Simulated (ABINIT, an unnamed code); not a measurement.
## KBr (Fm-3m): elastic constants by linear response

Aim: elastic and dielectric response of KBr (Fm-3m).

Method: DFT LDA, scalar-relativistic, plane waves, PseudoDojo norm-conserving pseudopotentials, in ABINIT 10.8.3.

This is a report of a sequence of runs, with most program output left out.

**1. The starting structure**

Symmetry: Fm-3m, No. 225, cubic system. The conventional cell has a = 6.600 Å, b = 6.600 Å, c = 6.600 Å, α = 90.00°, β = 90.00°, γ = 90.00°. Nearest to K lie 6 Br at 3.30 Å. Br has 6 K at 3.30 Å nearest. Farther neighbours and most contacts between anions are not listed.

Structure file:

```cif
data_structure
_symmetry_space_group_name_H-M 'P 1'
_symmetry_Int_Tables_number 1
_cell_length_a 4.6669
_cell_length_b 4.6669
_cell_length_c 4.6669
_cell_angle_alpha 60.000
_cell_angle_beta 60.000
_cell_angle_gamma 60.000
_cell_volume 71.87
loop_
_atom_site_label
_atom_site_type_symbol
_atom_site_fract_x
_atom_site_fract_y
_atom_site_fract_z
_atom_site_occupancy
K1 K 0.00000 0.00000 0.00000 1
Br2 Br 0.50000 0.50000 0.50000 1
```

**2. A first look**

A first run with smearing and empty bands tells whether the crystal has a gap, which decides between fixed occupations and smearing later on.

probe.abi reads:

```
# ground state
tolvrs 1.0d-08
prtden 1
prtwf 1

# basis, mesh and filling
ecut 40.0
ecutsm 3.0
ngkpt 6 6 6
nshiftk 1
shiftk 0.0 0.0 0.0
istwfk *1
occopt 7
tsmear 0.005
nband 14
nstep 100
diemac 9.0
prtebands 0
prtgsr 0

# cell and atoms
acell 8.819171838 8.819171838 8.819171838
rprim 
    -0.7071067812 0.0 0.7071067812
    0.0 0.7071067812 0.7071067812
    -0.7071067812 0.7071067812 0.0
ntypat 2
znucl 19 35
natom 2
typat 1 2
xred 
    0.0 0.0 0.0
    0.5 0.5 0.5
pp_dirpath "./pseudo"
pseudos "K.upf, Br.upf"
```

Run with:

```
$ OMP_NUM_THREADS=1 mpirun -n 4 abinit probe.abi > probe.log
```

This step gave:

- volume per atom: 35.94 Å³
- pressure: -1.655 GPa
- gap on the k-mesh: 4.032 eV

A gap of 4.0 eV opens on this mesh, so the crystal is taken as an insulator.

**3. Relaxing the cell and atoms**

The harmonic expansion needs vanishing forces, and a free crystal bears no stress, so cell and atoms are brought to rest. Stress is more sensitive to the basis than forces are: the last 3 Ha under the cutoff are smoothed with ecutsm.

relax.abi reads:

```
# relaxation
ionmov 2
optcell 2
dilatmx 1.08
ntime 40
tolmxf 1.0d-05
tolvrs 1.0d-14
prtwf 0
prtden 0
chksymtnons 0

# basis, mesh and filling
ecut 40.0
ecutsm 3.0
ngkpt 6 6 6
nshiftk 1
shiftk 0.0 0.0 0.0
istwfk *1
occopt 1
nband 8
nstep 100
diemac 9.0
prtebands 0
prtgsr 0

# cell and atoms
acell 8.819171838 8.819171838 8.819171838
rprim 
    -0.7071067812 0.0 0.7071067812
    0.0 0.7071067812 0.7071067812
    -0.7071067812 0.7071067812 0.0
ntypat 2
znucl 19 35
natom 2
typat 1 2
xred 
    0.0 0.0 0.0
    0.5 0.5 0.5
pp_dirpath "./pseudo"
pseudos "K.upf, Br.upf"
```

Run with:

```
$ OMP_NUM_THREADS=1 mpirun -n 4 abinit relax.abi > relax.log
```

The steps of the relaxation:

```
step  energy less that of the first step (eV)  largest force (eV/Å)  volume (Å³)
   1                                   0.0000                0.0000        71.87
   2                                  -0.0037                0.0000        71.51
   3                                  -0.0397                0.0000        63.24
   4                                  -0.0416                0.0000        64.87
   5                                  -0.0417                0.0000        64.63
```

```
conventional cell, symmetrised  before  after   change
                         a (Å)   6.600  6.370   -3.5 %
                         b (Å)   6.600  6.370   -3.5 %
                         c (Å)   6.600  6.370   -3.5 %
              volume (Å³/atom)   35.94  32.32  -10.1 %
```

Final coordinates:

```xyz
2
Lattice="-3.1852 0.0000 3.1852 0.0000 3.1852 3.1852 -3.1852 3.1852 0.0000" Properties=species:S:1:pos:R:3 pbc="T T T"
K     0.0000    0.0000    0.0000
Br   -3.1852    3.1852    3.1852
```

Read from the output:

| Property | Result |
| --- | --- |
| volume per atom | 32.32 Å³ |
| pressure | -0.002811 GPa |

The volume changes by -10.1 % in this run and stands -10.1 % from the first cell.

**4. Self-consistent run for the response**

The response is built on these wavefunctions, so the potential is converged far more tightly than an energy would need. ecutsm smooths the kinetic energy at the cutoff, which the strain response needs since the basis changes with the cell.

gs.abi, as its differences from probe.abi of step 2:

```diff
@@ -1,3 +1,3 @@
 # ground state
-tolvrs 1.0d-08
+tolvrs 1.0d-16
 prtden 1
@@ -12,5 +12,4 @@
 istwfk *1
-occopt 7
-tsmear 0.005
-nband 14
+occopt 1
+nband 8
 nstep 100
@@ -21,3 +20,3 @@
 # cell and atoms
-acell 8.819171838 8.819171838 8.819171838
+acell 8.512382047 8.512382047 8.512382047
 rprim
```

Run with:

```
$ OMP_NUM_THREADS=1 mpirun -n 4 abinit gs.abi > gs.log
```

The cell stands at -0.0028 GPa, close enough for phonons.

**5. The gap at rest**

Empty bands on the ground state's density check that the gap assumed so far is there in this cell.

gap.abi reads:

```
# empty bands on the ground state's density
iscf -2
getden_filepath "gso_DEN"
tolwfr 1.0d-12
nbdbuf 2
prtwf 0

# basis, mesh and filling
ecut 40.0
ecutsm 3.0
ngkpt 6 6 6
nshiftk 1
shiftk 0.0 0.0 0.0
istwfk *1
occopt 1
nband 12
nstep 100
diemac 9.0
prtebands 0
prtgsr 0

# cell and atoms
acell 8.512382047 8.512382047 8.512382047
rprim 
    -0.7071067812 0.0 0.7071067812
    0.0 0.7071067812 0.7071067812
    -0.7071067812 0.7071067812 0.0
ntypat 2
znucl 19 35
natom 2
typat 1 2
xred 
    0.0 0.0 0.0
    0.5 0.5 0.5
pp_dirpath "./pseudo"
pseudos "K.upf, Br.upf"
```

Run with:

```
$ OMP_NUM_THREADS=1 mpirun -n 4 abinit gap.abi > gap.log
```

Numbers from this step:

```
gap on the k-mesh : 4.324 eV
```

In this cell the gap on the mesh is 4.3 eV, direct, so fixed occupations hold.

**6. Linear response at Γ**

The derivative of the wavefunctions by k comes first, since the response to a field is built on it; then the field and the displacements that symmetry doesn't supply are solved at q = 0. Strain perturbations add the elastic tensor; with an inversion centre the piezoelectric one vanishes.

It reads the wavefunctions written in step 4.

dfpt_gamma.abi reads:

```
ndtset 2

# common to the responses
getwfk_filepath "gso_WFK"
kptopt 2
nqpt 1
qpt 0.0 0.0 0.0
asr 0
chneut 0

# d/dk
rfelfd1 2
rfdir1 1 1 1
iscf1 -3
tolwfr1 1.0d-20

# displacements, field, strain
rfphon2 1
rfatpol2 1 2
rfdir2 1 1 1
rfelfd2 3
getddk2 1
rfstrs2 3
tolvrs2 1.0d-10
prtwf2 0

# basis, mesh and filling
ecut 40.0
ecutsm 3.0
ngkpt 6 6 6
nshiftk 1
shiftk 0.0 0.0 0.0
istwfk *1
occopt 1
nband 8
nstep 100
diemac 9.0
prtebands 0
prtgsr 0

# cell and atoms
acell 8.512382047 8.512382047 8.512382047
rprim 
    -0.7071067812 0.0 0.7071067812
    0.0 0.7071067812 0.7071067812
    -0.7071067812 0.7071067812 0.0
ntypat 2
znucl 19 35
natom 2
typat 1 2
xred 
    0.0 0.0 0.0
    0.5 0.5 0.5
pp_dirpath "./pseudo"
pseudos "K.upf, Br.upf"
```

Run with:

```
$ OMP_NUM_THREADS=1 mpirun -n 4 abinit dfpt_gamma.abi > dfpt_gamma.log
```

Numbers from this step:

```yaml
miss_of_the_charge_sum_rule: 0.002506 e
largest_acoustic_frequency_at_the_zone_centre_before_the_sum_rule: 0.35 cm⁻¹
highest_optical_zone_centre_mode_no_lo_to_term: 130.0 cm⁻¹
lowest_optical_zone_centre_mode: 130.0 cm⁻¹
mean_high_frequency_dielectric_constant: 2.766
largest_born_charge_in_size_third_of_the_trace: 1.104 e
```

Born charge (rows field, columns displacement), before the sum rule (e), principal values of the symmetric part by kind of site:

```
atom  atoms with these values    low  middle   high   mean
  K1                        1   1.10    1.10   1.10   1.10
 Br2                        1  -1.10   -1.10  -1.10  -1.10
```

In full for Br2:

```
-1.10  0.00  0.00
 0.00 -1.10  0.00
 0.00  0.00 -1.10
```

High-frequency dielectric tensor:

```
2.77 0.00 0.00
0.00 2.77 0.00
0.00 0.00 2.77
```

The acoustic modes at Γ come out as far as 0.3 cm⁻¹ from zero, where they should vanish, a small numerical error; the Born charges miss their sum rule by 0.0025 e, which is good.

**7. Modes with the sum rule**

anaddb reads the merged derivatives, imposes the acoustic sum rule and charge neutrality, and adds the LO-TO term along chosen directions. Relaxed-ion constants follow from the clamped ones, the internal strain and the force constants.

anaddb.abi reads:

```
ddb_filepath "gamma_DDB"
output_file "anaddb.abo"
outdata_prefix "anaddb"
asr 1
chneut 1
enunit 2
eivec 1
nph1l 1
qph1l 0.0 0.0 0.0 1.0
dieflag 3
nph2l 3
qph2l 
    1.0 0.0 0.0 0.0
    0.0 0.0 1.0 0.0
    1.0 1.0 1.0 0.0
elaflag 3
instrflag 1
```

mrgddb.in reads:

```
gamma_DDB
merged
2
dfpt_gammao_DS2_DDB
gso_DDB
```

Run with:

```
$ mrgddb < mrgddb.in > mrgddb.log
$ OMP_NUM_THREADS=1 anaddb anaddb.abi > anaddb.log
```

Numbers from this step:

```
mean static dielectric constant      : 4.854
highest mode moved by the LO-TO term : 172.2 cm⁻¹
```

No LO-TO term; unit eigenvectors of the mass-weighted matrix, from anaddb's displacements. Modes at Γ, with each element's share of the kinetic energy:

```
mode  frequency (cm⁻¹)  symmetry  K %  Br %
   1               0.0  acoustic   33    67
   2               0.0  acoustic   33    67
   3               0.0  acoustic   33    67
   4             130.0       T1u   67    33
   5             130.0       T1u   67    33
   6             130.0       T1u   67    33
```

Displacements in mode 5 (130.0 cm⁻¹), the largest set to 1:
```
K1   0.00  1.00  0.00
Br2  0.00 -0.49  0.00
```

Trace of the oscillator strength, degenerate modes summed. Lines of the infrared spectrum (strongest = 100):

```
position (cm⁻¹)  lines merged  IR intensity, relative
            130             3                     100
```

Static dielectric tensor (ions relaxed, fixed cell):

```
4.85 0.00 0.00
0.00 4.85 0.00
0.00 0.00 4.85
```

C, clamped ions (GPa):

```
50.30  5.27  5.27  0.00  0.00  0.00
 5.27 50.30  5.27  0.00  0.00  0.00
 5.27  5.27 50.30  0.00  0.00  0.00
 0.00  0.00  0.00  5.07  0.00  0.00
 0.00  0.00  0.00  0.00  5.07  0.00
 0.00  0.00  0.00  0.00  0.00  5.07
```

C, relaxed ions (GPa):

```
50.30  5.27  5.27  0.00  0.00  0.00
 5.27 50.30  5.27  0.00  0.00  0.00
 5.27  5.27 50.30  0.00  0.00  0.00
 0.00  0.00  0.00  5.07  0.00  0.00
 0.00  0.00  0.00  0.00  5.07  0.00
 0.00  0.00  0.00  0.00  0.00  5.07
```

The rule moves no optical mode by more than 0.1 cm⁻¹.

**8. Sum rules set otherwise (asr 0)**

Without the rule the raw error of the acoustic modes shows.

anaddb.abi, as its differences from that of step 7:

```diff
@@ -3,4 +3,4 @@
 outdata_prefix "anaddb"
-asr 1
-chneut 1
+asr 0
+chneut 0
 enunit 2
```

mrgddb.in is that of step 7.

Read from the output:

* mean static dielectric constant: 4.852

Zone-centre frequencies as printed; negative means imaginary. Modes:

```
mode  frequency (cm⁻¹)
   1              0.35
   2              0.35
   3              0.35
   4               130
   5               130
   6               130
```

**9. Finite strains in the unnamed code**

Finite strains of the cell give the same constants by another road.

This step: DFT LDA, scalar-relativistic, plane waves, PseudoDojo norm-conserving pseudopotentials (unnamed code).

input.yaml reads:

```yaml
crystal:
  lattice:
    - [-3.1852039251, 0.0, 3.1852039251]
    - [0.0, 3.1852039251, 3.1852039251]
    - [-3.1852039251, 3.1852039251, 0.0]
  atoms:
    - { symbol: K, position: [0.0, 0.0, 0.0] }
    - { symbol: Br, position: [0.5, 0.5, 0.5] }
kpoints:
  mp_grid: { grid: [6, 6, 6] }
hamiltonian:
  xc: lda
  pseudopotentials: { kind: nc, accuracy: standard }
scf:
  occupations: { method: fixed }
output:
  forces: true
  stress: true
  eigenvalues: true
basis:
  ecutwfc: 1088.455
elastic:
  mode: relaxed_ion
```

Run with:

```
$ dft run input.yaml --threads 4 --pin off --max-ram 8192MiB --backend cpu --events-out ev --progress --plain --runs-dir out
```

It took 11 s on 4 threads; peak memory 0.51 GiB; 39 s of CPU time.

Read from the output:

```
pressure : -0.002543 GPa
```

The Voigt bulk modulus by finite strains is 20.28 GPa.

**10. The two compared**

The two runs side by side. Further quantities:

```
 quantity  ABINIT  unnamed
C11 (GPa)    50.3    50.3
C12 (GPa)    5.27    5.27
C13 (GPa)    5.27    5.27
C22 (GPa)    50.3    50.3
C23 (GPa)    5.27    5.27
C33 (GPa)    50.3    50.3
C44 (GPa)    5.07    5.07
C55 (GPa)    5.07    5.07
C66 (GPa)    5.07    5.07
```

**11. Summary of results**

```
space group after relaxation                                           : Fm-3m
volume per atom                                                        : 32.3 Å³
highest optical zone-centre mode (no LO-TO term)                       : 130.0 cm⁻¹
highest mode moved by the LO-TO term                                   : 172.2 cm⁻¹
mean high-frequency dielectric constant                                : 2.77
largest Born charge in size (third of the trace)                       : 1.10 e
mean static dielectric constant                                        : 4.85
C11, C33, C44, C12 (relaxed ions)                                      : 50.3, 50.3, 5.07, 5.27 GPa
imaginary optical modes at the zone centre (no q mesh in this session) : none
```

In words: KBr (Fm-3m) has a bulk modulus of 20.28 GPa (Voigt mean, relaxed ions). With an inversion centre the piezoelectric tensor vanishes by symmetry. At the LDA level the optical modes of KBr (Fm-3m) at the zone centre (no LO-TO term) lie at 130 cm⁻¹. Along the directions run, the highest mode that the macroscopic field moves lies at 172 cm⁻¹. Lattice motion raises the mean dielectric constant from 2.766 to 4.854. Clamped and relaxed constants agree within 0.5 GPa. Strain response and finite strains agree within 0.0 % of the largest constant. The Born charge of Br is -1.104 e against a formal charge of -1, somewhat above it. The Lyddane-Sachs-Teller relation holds: (ωLO/ωTO)² is 1.75 and ε₀/ε∞ is 1.76. These are harmonic frequencies at zero temperature: anharmonic shifts and linewidths and thermal expansion are left out. The relaxed cell is 10 % smaller in volume than the measured one, and all results belong to that cell.

[Host names and launcher messages were left out of these logs when they were recorded.]

[Logs are printed without paths, hosts, clocks, repeated set-up lines and the standing remarks that a program may print on its own settings, such as how far it seeks lower states.]

[Hosts, paths, dates, database ids (printed as entryN), source tags and the programs' standing remarks are cut or masked in the printed files.]
